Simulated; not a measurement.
**Charge state +1 of V_Zn in ZnO (P6_3mc)**

One charge state (+1) of a vacancy in ZnO (P6_3mc), run in a cell of 72 host atoms with 1 Zn taken out.

Method: plane-wave PAW DFT, r2SCAN; relaxation and single points of a defect supercell at fixed charge in a uniform background.

## 1. The structure

The cell holds 71 atoms: 35 Zn and 36 O. Cell: a = 9.705 Å, b = 9.705 Å, c = 10.424 Å, α = 90.0°, β = 90.0°, γ = 120.0°. It derives from ZnO (space group P6_3mc). Nearest the centre at fractional (0.444, 0.556, 0.500): O11 at 1.97 Å, O42 at 1.97 Å, O35 at 1.97 Å, O39 at 1.98 Å, Zn13 at 3.21 Å, Zn44 at 3.21 Å, Zn37 at 3.21 Å, Zn9 at 3.21 Å. The cell carries charge +1.

Structure file:

```xyz
71
Lattice="9.7047 0.0000 0.0000 -4.8523 8.4045 0.0000 0.0000 0.0000 10.4244" Properties=species:S:1:pos:R:3 pbc="T T T"
Zn    1.6174    0.9338    2.6083
Zn    0.0000    1.8677    0.0022
O     1.6174    0.9338    4.5862
O     0.0000    1.8677    1.9801
Zn    1.6174    0.9338    7.8205
Zn    0.0000    1.8677    5.2144
O     1.6174    0.9338    9.7984
O     0.0000    1.8677    7.1923
Zn    0.0000    3.7353    2.6083
Zn   -1.6174    4.6692    0.0022
O     0.0000    3.7353    4.5862
O    -1.6174    4.6692    1.9801
Zn    0.0000    3.7353    7.8205
Zn   -1.6174    4.6692    5.2144
O     0.0000    3.7353    9.7984
O    -1.6174    4.6692    7.1923
Zn   -1.6174    6.5368    2.6083
Zn   -3.2349    7.4707    0.0022
O    -1.6174    6.5368    4.5862
O    -3.2349    7.4707    1.9801
Zn   -1.6174    6.5368    7.8205
Zn   -3.2349    7.4707    5.2144
O    -1.6174    6.5368    9.7984
O    -3.2349    7.4707    7.1923
Zn    4.8523    0.9338    2.6083
Zn    3.2349    1.8677    0.0022
O     4.8523    0.9338    4.5862
O     3.2349    1.8677    1.9801
Zn    4.8523    0.9338    7.8205
Zn    3.2349    1.8677    5.2144
O     4.8523    0.9338    9.7984
O     3.2349    1.8677    7.1923
Zn    3.2349    3.7353    2.6083
Zn    1.6174    4.6692    0.0022
O     3.2349    3.7353    4.5862
O     1.6174    4.6692    1.9801
Zn    3.2349    3.7353    7.8205
O     3.2349    3.7353    9.7984
O     1.6174    4.6692    7.1923
Zn    1.6174    6.5368    2.6083
Zn    0.0000    7.4707    0.0022
O     1.6174    6.5368    4.5862
O     0.0000    7.4707    1.9801
Zn    1.6174    6.5368    7.8205
Zn    0.0000    7.4707    5.2144
O     1.6174    6.5368    9.7984
O     0.0000    7.4707    7.1923
Zn    8.0872    0.9338    2.6083
Zn    6.4698    1.8677    0.0022
O     8.0872    0.9338    4.5862
O     6.4698    1.8677    1.9801
Zn    8.0872    0.9338    7.8205
Zn    6.4698    1.8677    5.2144
O     8.0872    0.9338    9.7984
O     6.4698    1.8677    7.1923
Zn    6.4698    3.7353    2.6083
Zn    4.8523    4.6692    0.0022
O     6.4698    3.7353    4.5862
O     4.8523    4.6692    1.9801
Zn    6.4698    3.7353    7.8205
Zn    4.8523    4.6692    5.2144
O     6.4698    3.7353    9.7984
O     4.8523    4.6692    7.1923
Zn    4.8523    6.5368    2.6083
Zn    3.2349    7.4707    0.0022
O     4.8523    6.5368    4.5862
O     3.2349    7.4707    1.9801
Zn    4.8523    6.5368    7.8205
Zn    3.2349    7.4707    5.2144
O     4.8523    6.5368    9.7984
O     3.2349    7.4707    7.1923
```

Known beforehand: the electronic dielectric constant, (5.30, 5.30, 5.34), and the static one, (10.07, 10.07, 10.93), from a response run on this crystal (DFPT, PBEsol) at that run's own cell.

The cell's shortest repeat is 9.7 Å.

The total moment is held at 1 μB.

## 2. Geometry, r2SCAN

Each atom starts 0.05 Å or so off its site in a random direction: a symmetric start keeps its symmetry, and would miss off-centre moves and Jahn–Teller distortions. Forces are taken at one point at (¼, ¼, ¼). The cell holds 1 electron fewer than the neutral one, with a uniform background that keeps it neutral on the whole. The electron count is odd, so at least one spin is unpaired; this run locks the moment at 1 μB.

qp1_M1.relax/input.yaml

```yaml
crystal:
  lattice:
    - [3.23489549, 0.0, 0.0]
    - [-1.61744775, 2.80150168, 0.0]
    - [0.0, 0.0, 5.2122085]
  atoms:
    - { symbol: Zn, position: [0.66666667, 0.33333333, 0.50041752] }
    - { symbol: Zn, position: [0.33333333, 0.66666667, 0.00041752] }
    - { symbol: O, position: [0.66666667, 0.33333333, 0.87989248] }
    - { symbol: O, position: [0.33333333, 0.66666667, 0.37989248] }
  supercell: [3, 3, 2]
  defects: [{ vacancy: 37 }]
total_charge: 1
basis:
  ecutwfc: 500
  xc_grid: 2
hamiltonian:
  xc: r2scan
  pseudopotentials: { kind: paw, paw: { folder: soft_1 } }
kpoints:
  mp_grid: { grid: [1, 1, 1], shift: [0.25, 0.25, 0.25] }
magnetization:
  spin_polarized: true
  initial_magnetization: 1
  spin_locking: { lock_magnetization: hard }
scf:
  occupations: { method: fixed }
  max_iter: 60
output:
  forces: true
  charged_corrections: { epsilon: [5.3, 5.3, 5.34], static_epsilon: [10.07, 10.07, 10.93] }
relax:
  f_tol: 0.02
  max_steps: 80
  random_displacement: { amplitude: 0.05, seed: 976 }
checkpoint:
  write: "../qp1_M1.relax.run"
  compress: false
  write_wavefunctions: true
  write_every: 100000
```

Started as:

```bash
> dft run input.yaml --threads 4 --pin off --max-ram 15073MiB --backend cpu --events-out ev --progress --plain --runs-dir out
```

Numbers of over 12 decimals in the logs are rounded to 6 here.

Log:

```text
[... repeated set-up lines and file paths are left out, and long positions are rounded to six places ...]
Warning: This run holds its total moment fixed (magnetization.spin_locking.lock_magnetization: hard) and mixes its density by anderson or broyden (scf.mixing.algorithm, typed or taken by auto). [...]
Engine: dft, aarch64-unknown-linux-gnu
Pseudopotentials: kind: paw
Pseudopotential: Zn, paw, valence charge 12, recommended cutoff 500 eV (meta_gga), soft_1/Zn.paw
Pseudopotential: O, paw, valence charge 6, recommended cutoff 500 eV (meta_gga), soft_1/O.paw
Functional definition: r2SCAN
  parameter k0 = 0.174
  parameter k1 = 0.065
  parameter a1 = 4.9479
  exchange = r2scan_x(k0 = k0, k1 = k1, a1 = a1)
  correlation = r2scan_c
Crystal: 71 atoms, lattice volume = 850.248 Å³
Basis set: ecut = 500 eV, 21561 PW (Γ), exchange–correlation on 144×144×160 points (8 copies of the dense FFT grid, shifted against one another)
Bands: 389, of which v1, the nominal top of the filled ones, is band 318 counted from 1 (317 counted from 0)
Symmetry: 1 space group operations
k-points: 1
Non-local potential: Zn, projectors of the file, l = 0: 2, l = 1: 2, l = 2: 3, l = 3: 1
Non-local potential: O, projectors of the file, l = 0: 2, l = 1: 2, l = 2: 1
PAW form: soft (Blöchl's): semilocal exchange-correlation on the pseudo side does not see the compensation charge
PAW frozen core: Zn, regenerated for the run's functional (the file was generated under x = pbe(κ = 0.804, μ = 0.219515), c = pbe(β = 0.066725))
PAW frozen core: O, regenerated for the run's functional (the file was generated under x = pbe(κ = 0.804, μ = 0.219515), c = pbe(β = 0.066725))
PAW one-centre angular grid: Zn, 590 points (default); XC on 160 Gauss nodes
PAW one-centre angular grid: O, 302 points (default); XC on 160 Gauss nodes
Initial density: superposition of atomic densities (chi_scale 0.1, normalization cell, long waves kept (reshape's long-wave potential 0.37 eV rms))
Starting moments: Σ|m| = 1 μB on 71 of 71 sites
Initial wavefunctions: pseudopotential atomic-orbital guess
Functional: x = r2scan, c = r2scan; τ floored in thin density (d = 2e-4 eV/Å³)
SCF iter   1: F=—  HF=-136913.689075 eV  |F-HF|=—  |Δ(HF+E_count)|=         —  Δρ=7.00e-2 (↑6.57e-2 ↓7.00e-2)  dr2=9.35e1  dr2_τ=4.72e-1  dr2_m=2.71e-1  M=1.000 μB ∫|m|=1.081 μB  β_m=1.20  ethr=3.10e-3  ⟨swp⟩=4.0  Hψ=2832  notcnv=0  defer=136
preconditioner: auto → Resta (q_TF=auto, 2.599 Å⁻¹)  ε∞=5.6  [insulator: Δε(μ)=0.204 eV  Ē_g=14.912 eV  n_scr=242 (ndim 8)  ℏωp=32.1 eV  f_vac=0.008  ε∞_Penn≈5.6]
spin=Collinear: Resta preconditioning applied to the charge; magnetization (m = ρ↑ − ρ↓) channel mixes plain (no charge-response kernel on spin).
SCF iter   2: F=—  HF=-136895.098922 eV  |F-HF|=—  |Δ(HF+E_count)|=    1.86e1  Δρ=4.01e-2 (↑3.85e-2 ↓4.01e-2)  dr2=4.09e1  dr2_τ=3.78e-1  dr2_m=2.08e-1  M=1.000 μB ∫|m|=1.225 μB  β_m=1.20  ethr=3.10e-3  ⟨swp⟩=2.0  Hψ=1426  notcnv=0  defer=137  κ⁻¹=1.0e0(r=1)
SCF iter   3: F=—  HF=-136892.730740 eV  |F-HF|=—  |Δ(HF+E_count)|=    2.37e0  Δρ=2.45e-2 (↑2.37e-2 ↓2.45e-2)  dr2=1.61e1  dr2_τ=2.49e-1  dr2_m=2.63e-2  M=1.000 μB ∫|m|=1.367 μB  β_m=1.20  ethr=3.10e-3  ⟨swp⟩=2.0  Hψ=1487  notcnv=0  defer=139  κ⁻¹=2.8e-1(r=2)
SCF iter   4: F=—  HF=-136891.173357 eV  |F-HF|=—  |Δ(HF+E_count)|=    1.56e0  Δρ=1.28e-2 (↑1.20e-2 ↓1.28e-2)  dr2=5.10e0  dr2_τ=5.68e-2  dr2_m=6.04e-2  M=1.000 μB ∫|m|=1.370 μB  β_m=1.20  ethr=2.54e-3  ⟨swp⟩=3.0  Hψ=1282  notcnv=0  defer=139  κ⁻¹=4.9e-2(r=3)
SCF iter   5: F=—  HF=-136890.940032 eV  |F-HF|=—  |Δ(HF+E_count)|=   2.33e-1  Δρ=1.16e-2 (↑8.47e-3 ↓1.16e-2)  dr2=3.19e0  dr2_τ=4.20e-2  dr2_m=1.39e-1  M=1.000 μB ∫|m|=1.681 μB  β_m=1.20  ethr=8.04e-4  ⟨swp⟩=2.0  Hψ=1454  notcnv=0  defer=139  κ⁻¹=2.1e-2(r=4)
SCF iter   6: F=—  HF=-136890.960639 eV  |F-HF|=—  |Δ(HF+E_count)|=   2.06e-2  Δρ=8.50e-3 (↑5.42e-3 ↓8.50e-3)  dr2=1.53e0  dr2_τ=1.81e-2  dr2_m=7.41e-2  M=1.000 μB ∫|m|=2.036 μB  β_m=1.20  ethr=5.02e-4  ⟨swp⟩=2.0  Hψ=1252  notcnv=0  defer=139  κ⁻¹=5.4e-3(r=5)
SCF iter   7: F=—  HF=-136891.099427 eV  |F-HF|=—  |Δ(HF+E_count)|=   1.39e-1  Δρ=5.29e-3 (↑5.29e-3 ↓5.05e-3)  dr2=8.93e-1  dr2_τ=9.00e-3  dr2_m=1.20e-2  M=1.000 μB ∫|m|=2.454 μB  β_m=1.20  ethr=2.41e-4  ⟨swp⟩=2.0  Hψ=1231  notcnv=0  defer=139  κ⁻¹=3.9e-3(r=6)
SCF iter   8: F=—  HF=-136891.212701 eV  |F-HF|=—  |Δ(HF+E_count)|=   1.13e-1  Δρ=3.53e-3 (↑3.53e-3 ↓3.50e-3)  dr2=3.13e-1  dr2_τ=3.54e-3  dr2_m=1.68e-2  M=1.000 μB ∫|m|=2.617 μB  β_m=1.20  ethr=1.41e-4  ⟨swp⟩=2.0  Hψ=1224  notcnv=0  defer=139  κ⁻¹=8.0e-4(r=7)
SCF iter   9: F=—  HF=-136891.325685 eV  |F-HF|=—  |Δ(HF+E_count)|=   1.13e-1  Δρ=5.44e-3 (↑5.44e-3 ↓2.72e-3)  dr2=5.52e-1  dr2_τ=6.23e-3  dr2_m=3.61e-2  M=1.000 μB ∫|m|=2.589 μB  β_m=1.20  ethr=4.93e-5  ⟨swp⟩=2.0  Hψ=1446  notcnv=0  defer=139  κ⁻¹=4.3e-4(r=8)
SCF iter  10: F=—  HF=-136891.358130 eV  |F-HF|=—  |Δ(HF+E_count)|=   3.24e-2  Δρ=4.82e-3 (↑4.82e-3 ↓2.08e-3)  dr2=4.53e-1  dr2_τ=4.71e-3  dr2_m=3.08e-2  M=1.000 μB ∫|m|=2.762 μB  β_m=1.20  ethr=4.93e-5  ⟨swp⟩=2.0  Hψ=1222  notcnv=0  defer=139  κ⁻¹=3.9e-4(r=8)
SCF iter  11: F=—  HF=-136891.342768 eV  |F-HF|=—  |Δ(HF+E_count)|=   1.54e-2  Δρ=2.29e-3 (↑2.29e-3 ↓2.03e-3)  dr2=2.09e-1  dr2_τ=1.16e-3  dr2_m=3.30e-3  M=1.000 μB ∫|m|=2.882 μB  β_m=1.20  ethr=4.93e-5  ⟨swp⟩=2.0  Hψ=1254  notcnv=0  defer=139  κ⁻¹=1.3e-3(r=8)
SCF iter  12: F=—  HF=-136891.352424 eV  |F-HF|=—  |Δ(HF+E_count)|=   9.66e-3  Δρ=1.71e-3 (↑1.71e-3 ↓1.69e-3)  dr2=4.07e-2  dr2_τ=9.04e-4  dr2_m=9.82e-3  M=1.000 μB ∫|m|=2.820 μB  β_m=1.20  ethr=3.29e-5  ⟨swp⟩=2.0  Hψ=995  notcnv=0  defer=139  κ⁻¹=3.7e-3(r=8)
SCF iter  13: F=—  HF=-136891.384889 eV  |F-HF|=—  |Δ(HF+E_count)|=   3.25e-2  Δρ=9.98e-4 (↑9.42e-4 ↓9.98e-4)  dr2=1.82e-2  dr2_τ=1.73e-4  dr2_m=1.23e-3  M=1.000 μB ∫|m|=2.773 μB  β_m=1.20  ethr=6.41e-6  ⟨swp⟩=2.5  Hψ=1272  notcnv=0  defer=139  κ⁻¹=2.0e-3(r=8)
SCF iter  14: F=—  HF=-136891.389214 eV  |F-HF|=—  |Δ(HF+E_count)|=   4.33e-3  Δρ=1.03e-3 (↑1.03e-3 ↓6.02e-4)  dr2=1.80e-2  dr2_τ=2.34e-4  dr2_m=1.78e-3  M=1.000 μB ∫|m|=2.772 μB  β_m=1.20  ethr=2.87e-6  ⟨swp⟩=2.0  Hψ=1270  notcnv=0  defer=139  κ⁻¹=2.8e-3(r=8)
SCF iter  15: F=—  HF=-136891.389668 eV  |F-HF|=—  |Δ(HF+E_count)|=   4.54e-4  Δρ=1.21e-3 (↑1.21e-3 ↓4.62e-4)  dr2=1.96e-2  dr2_τ=3.14e-4  dr2_m=3.16e-3  M=1.000 μB ∫|m|=2.784 μB  β_m=1.20  ethr=2.84e-6  ⟨swp⟩=2.0  Hψ=1239  notcnv=0  defer=139  κ⁻¹=5.7e-4(r=8)
[...]
SCF iter   9: F=—  HF=-136892.585042 eV  |F-HF|=—  |Δ(HF+E_count)|=   1.35e-7  Δρ=4.53e-6 (↑4.53e-6 ↓3.60e-6)  dr2=5.17e-7  dr2_τ=5.76e-9  dr2_m=3.72e-8  M=1.000 μB ∫|m|=2.487 μB  β_m=1.20  ethr=1.61e-10  ⟨swp⟩=2.0  Hψ=1251  notcnv=0  defer=128  κ⁻¹=8.6e-5(r=8)
SCF iter  10: F=—  HF=-136892.585042 eV  |F-HF|=—  |Δ(HF+E_count)|=   6.67e-8  Δρ=2.89e-6 (↑2.66e-6 ↓2.89e-6)  dr2=2.66e-7  dr2_τ=2.54e-9  dr2_m=1.51e-8  M=1.000 μB ∫|m|=2.487 μB  β_m=1.20  ethr=8.15e-11  ⟨swp⟩=2.0  Hψ=927  notcnv=0  defer=128  κ⁻¹=8.9e-5(r=8)
SCF iter  11: F=—  HF=-136892.585042 eV  |F-HF|=—  |Δ(HF+E_count)|=   5.46e-8  Δρ=2.12e-6 (↑2.12e-6 ↓1.60e-6)  dr2=9.40e-8  dr2_τ=1.51e-9  dr2_m=1.09e-8  M=1.000 μB ∫|m|=2.487 μB  β_m=1.20  ethr=1.57e-11  ⟨swp⟩=2.0  Hψ=2080  notcnv=0  κ⁻¹=9.1e-5(r=8)
SCF iter  12: F=—  HF=-136892.585042 eV  |F-HF|=—  |Δ(HF+E_count)|=   1.18e-8  Δρ=1.45e-6 (↑9.29e-7 ↓1.45e-6)  dr2=3.56e-8  dr2_τ=6.16e-10  dr2_m=4.37e-9  M=1.000 μB ∫|m|=2.487 μB  β_m=1.20  ethr=1.48e-11  ⟨swp⟩=3.0  Hψ=1879  notcnv=0  κ⁻¹=3.8e-5(r=8)
SCF iter  13: F=—  HF=-136892.585042 eV  |F-HF|=—  |Δ(HF+E_count)|=   6.58e-9  Δρ=9.76e-7 (↑8.21e-7 ↓9.76e-7)  dr2=2.00e-8  dr2_τ=3.21e-10  dr2_m=2.37e-9  M=1.000 μB ∫|m|=2.487 μB  β_m=1.20  ethr=5.60e-12  ⟨swp⟩=2.0  Hψ=1421  notcnv=0  κ⁻¹=8.9e-5(r=8)
SCF iter  14: F=-136892.585042 eV  HF=-136892.585042 eV  |F-HF|=1.46e-9  |Δ(HF+E_count)|=   5.47e-9  Δρ=8.41e-7 (↑4.32e-7 ↓8.41e-7)  dr2=1.03e-8  dr2_τ=1.44e-10  dr2_m=1.11e-9  M=1.000 μB ∫|m|=2.487 μB  ethr=3.15e-12  ⟨swp⟩=2.0  Hψ=1421  notcnv=0
SCF 7 converged in 14 iterations: F = -136892.585042 eV  dr2 = 1.03e-8
relax step   7: F+E_penalty+E_count = -136892.58504168 eV  Δ(F+E_penalty+E_count) = -2.918e-4 eV  max|allowed force component| = 1.789e-3 eV/Å  Δτ_max = 0.0026 Å  (14 SCF iters, accepted)
NSCF: frozen V_eff on 1 k-points
the band table was solved once a step of the walk had ended and its energy, with any forces and stress, was formed, with the checks that follow a solve (3036 applications of the Hamiltonian). They found nothing against the state; [...]
iter 1 solved again at ethr=1.52e-12 eV; its pass at ethr=3.10e-3 eV (dr2=9.68e-9 eV) is discarded
SCF iter   1: F=—  HF=-136892.585042 eV  |F-HF|=—  |Δ(HF+E_count)|=         —  Δρ=8.41e-7 (↑4.32e-7 ↓8.41e-7)  dr2=1.03e-8  dr2_τ=1.44e-10  dr2_m=1.11e-9  M=1.000 μB ∫|m|=2.487 μB  β_m=1.20  ethr=1.52e-12  ⟨swp⟩=2.0  Hψ=2775  notcnv=0
SCF iter   2: F=-136892.585042 eV  HF=-136892.585042 eV  |F-HF|=8.73e-11  |Δ(HF+E_count)|=   2.85e-9  Δρ=5.65e-7 (↑4.09e-7 ↓5.65e-7)  dr2=8.13e-9  dr2_τ=4.26e-11  dr2_m=2.88e-10  M=1.000 μB ∫|m|=2.487 μB  ethr=1.52e-12  ⟨swp⟩=2.0  Hψ=1421  notcnv=0
SCF 8 converged in 2 iterations: F = -136892.585042 eV  dr2 = 8.13e-9
NSCF: frozen V_eff on 1 k-points
the band table was solved once a step of the walk had ended and its energy, with any forces and stress, was formed, with the checks that follow a solve (2204 applications of the Hamiltonian). They found nothing against the state; [...]
SCF converged after 2 iterations
Stability not checked: this state was not tested for a lower state beside it, because the mixer in use, unlike msr1, does not test its closes by its own steps (another_mixer; see scf.mixing.algorithm and scf.lower_state_search)
Magnetization: 1.0000 μB (318.0000 up, 317.0000 down)
Absolute magnetization: 2.5418 μB (∫|ρ↑−ρ↓|, with the PAW one-centre terms)
Spin contamination: 0.7213 ħ² per cell (⟨S²⟩ above its minimum at these occupations)
Per-site moments (μB) at R_I (Å): [(0.00298297, 0.811665), (0.00717198, 0.812115), (0.020042, 0.811246), [... 68 left out ...]
Free energy (F): -136892.585042 eV
Harris-Foulkes:  -136892.585042 eV  (|F-HF|=8.73e-11)
Internal energy: -136892.585042 eV  (E = F + TS)
E sigma→0 (E₀):  -136892.585042 eV
Fermi energy:    6.310044 (↑ 6.310044, ↓ 6.307252) eV
--- Per-component energies (eV) ---
  E_band       = 599.156054
  E_kinetic    = 11164.668436
  E_local      = -79797.559171  (includes V_loc(G=0)·N_el)
  E_nonlocal   = 30952.832792
  E_hartree    = 30181.068560
  E_xc         = -4963.465901
  E_vxc        = -5419.851577  (∫ρ·V_xc dr)
  E_paw        = -73061.969650  (= ΣΔE_a)
  E_vpaw       = -16984.112021  (= ΣTr[D̂ρ^β])
  E_aug_tail   = 0.011648  (compensation charges beyond the density's cutoff)
  E_vtau       = 321.025560  (kinetic-family band-sum trace: ∫τ·v_τ [+ j·A + Jᵃ·Aᵃ] dr)
  E_ewald      = -51360.630286
  E_core_change = -7.541471  (= ΣΔE_core)
  E_smearing   = -0.000000  (= −TS)
  E_closure    = 0.000000  (closes the sum)
  E_deformation_potential = 13.852491  (in the stress; not in F)
  Σ components = -136892.585042   (vs F -136892.585042, Δ=0.00e0)
--- Forces (eV/Å), atoms counted from 1 ---
  atom   1  Zn     0.00037295     0.00064801     0.00042842
  atom   2  Zn     0.00033515    -0.00011869     0.00052898
  [... 6 atoms left out ...]
  atom   9  Zn    -0.00000346     0.00077261     0.00136502
  [... 1 atom left out ...]
  atom  11  O      0.00032323     0.00069418    -0.00065309
  [... 1 atom left out ...]
  atom  13  Zn     0.00080200     0.00059127     0.00072544
  [... 19 atoms left out ...]
  atom  33  Zn     0.00003364     0.00018626     0.00159878
  [... 1 atom left out ...]
  atom  35  O     -0.00072312     0.00021539    -0.00065239
  [... 1 atom left out ...]
  atom  37  Zn     0.00054569     0.00042305     0.00029518
  [... 1 atom left out ...]
  atom  39  O     -0.00010441    -0.00025934     0.00044596
  atom  40  Zn    -0.00009125    -0.00028908     0.00023149
  [... 1 atom left out ...]
  atom  42  O     -0.00053181     0.00028162     0.00030040
  [... 1 atom left out ...]
  atom  44  Zn     0.00050635    -0.00037953     0.00079246
  [... 27 atoms left out ...]
  max |Σ_I F_I| component: 2.68e-2 eV/Å
--- Charged-cell corrections in eV (Makov–Payne, q = +1.000 e, ε = [10.070, 10.070, 10.930]) ---
  F (periodic)     = -136892.585042  (uncorrected; the corrections below are reported, never added to it)
  E_corr1          = +0.209311  (monopole, q²α_M/2ε̄L, of the cell on which ε is isotropic)
  F Makov-Payne    = -136892.375730  (F + E_corr1; no measured alignment; for a localised charge, not one spread in a band: unchecked)
  no potential alignment in this run, which stands beside a crystal: run the host's input off dft write-host-input, and read the two finished runs by dft place-levels (neither reads a slab, a wire or a sheet, whose cell leaves a vacuum)
--- Band table (eV) ---
  k-point 0 ↑: bands = ["-12.4640", "-12.3518", "-12.3285", "-12.2747", [... 381 left out ...] "17.2806", "17.3815", "17.5191", "17.5385"]
  k-point 0 ↓: bands = ["-12.4282", "-12.3257", "-12.2973", "-12.2271", [... 381 left out ...] "17.2840", "17.3922", "17.5198", "17.5408"]
--- Relaxed structure (7 steps of the walk, 7 accepted, 0 SCFs on fresh bases) ---
  F+E_penalty+E_count = -136892.58504168 eV   max|allowed force component| = 1.789e-3 eV/Å
  atoms:
    - { symbol: Zn, position: [0.222678, 0.111674, 0.249580] }
    - { symbol: Zn, position: [0.110519, 0.221796, -0.000510] }
    [... 6 atoms left out ...]
    - { symbol: Zn, position: [0.225846, 0.446332, 0.251903] }
    [... 1 atom left out ...]
    - { symbol: O, position: [0.201085, 0.434870, 0.433917] }
    [... 1 atom left out ...]
    - { symbol: Zn, position: [0.222925, 0.444344, 0.747294] }
    [... 19 atoms left out ...]
    - { symbol: Zn, position: [0.554993, 0.445547, 0.252439] }
    [... 1 atom left out ...]
    - { symbol: O, position: [0.566808, 0.433948, 0.434302] }
    [... 1 atom left out ...]
    - { symbol: Zn, position: [0.556133, 0.444605, 0.746830] }
    [... 1 atom left out ...]
    - { symbol: O, position: [0.444324, 0.554571, 0.706521] }
    - { symbol: Zn, position: [0.553880, 0.774236, 0.251140] }
    [... 1 atom left out ...]
    - { symbol: O, position: [0.565608, 0.799785, 0.433230] }
    [... 1 atom left out ...]
    - { symbol: Zn, position: [0.555492, 0.776613, 0.747451] }
    [... 27 atoms left out ...]
```

Wall time 11 min (4 threads of Arm Neoverse V2, shared host); peak memory 4.9 GiB; 43 min of CPU time.

Step by step:

```csv
step,energy less that of the first step (eV),largest force component (eV/Å)
1,0.0000,0.9942
2,-0.6650,0.6647
3,-1.1820,0.0998
4,-1.1835,0.1887
5,-1.1921,0.0345
6,-1.1929,0.0221
7,-1.1932,0.0018
```

The atoms that moved most (Å, from the sites as typed, ahead of the random displacement, the mean shift of all atoms taken out):

```csv
atom,dx,dy,dz,length
O42,-0.012,0.185,-0.066,0.197
O11,-0.161,-0.080,-0.059,0.189
O35,0.158,-0.088,-0.055,0.189
O39,0.001,-0.008,0.177,0.177
Zn34,0.000,-0.001,-0.038,0.038
O36,0.008,-0.006,-0.036,0.037
Zn9,0.024,0.016,0.022,0.036
Zn40,-0.002,-0.030,0.014,0.033
```

The largest force component ends at 0.0018 eV/Å, within the tolerance of 0.02 eV/Å. The energy fell by 1.19 eV, counted from the randomly displaced start.

The atoms nearest to the centre after the run:

```csv
atom,distance (Å)
O39,2.151
O11,2.159
O35,2.162
O42,2.168
Zn9,3.174
Zn44,3.177
Zn13,3.178
Zn33,3.179
Zn37,3.180
Zn40,3.181
Zn14,3.212
Zn6,3.213
Zn45,3.215
Zn61,3.215
Zn30,3.218
Zn69,3.222
```

[end of part 1 of 2]

[Logs are printed without paths, hosts, clocks, repeated set-up lines and the standing remarks that a program may print on its own settings, such as how far it seeks lower states.]

[Hosts, paths, dates, database ids (printed as entryN), source tags and the programs' standing remarks are cut or masked in the printed files.]

[A defect's name tells the site on which it was built; relaxed atoms can leave that site.]

[For some hosts the program warned that the k-mesh of the response run may be too coarse for force constants and the static dielectric constant; such warnings are not shown here.]
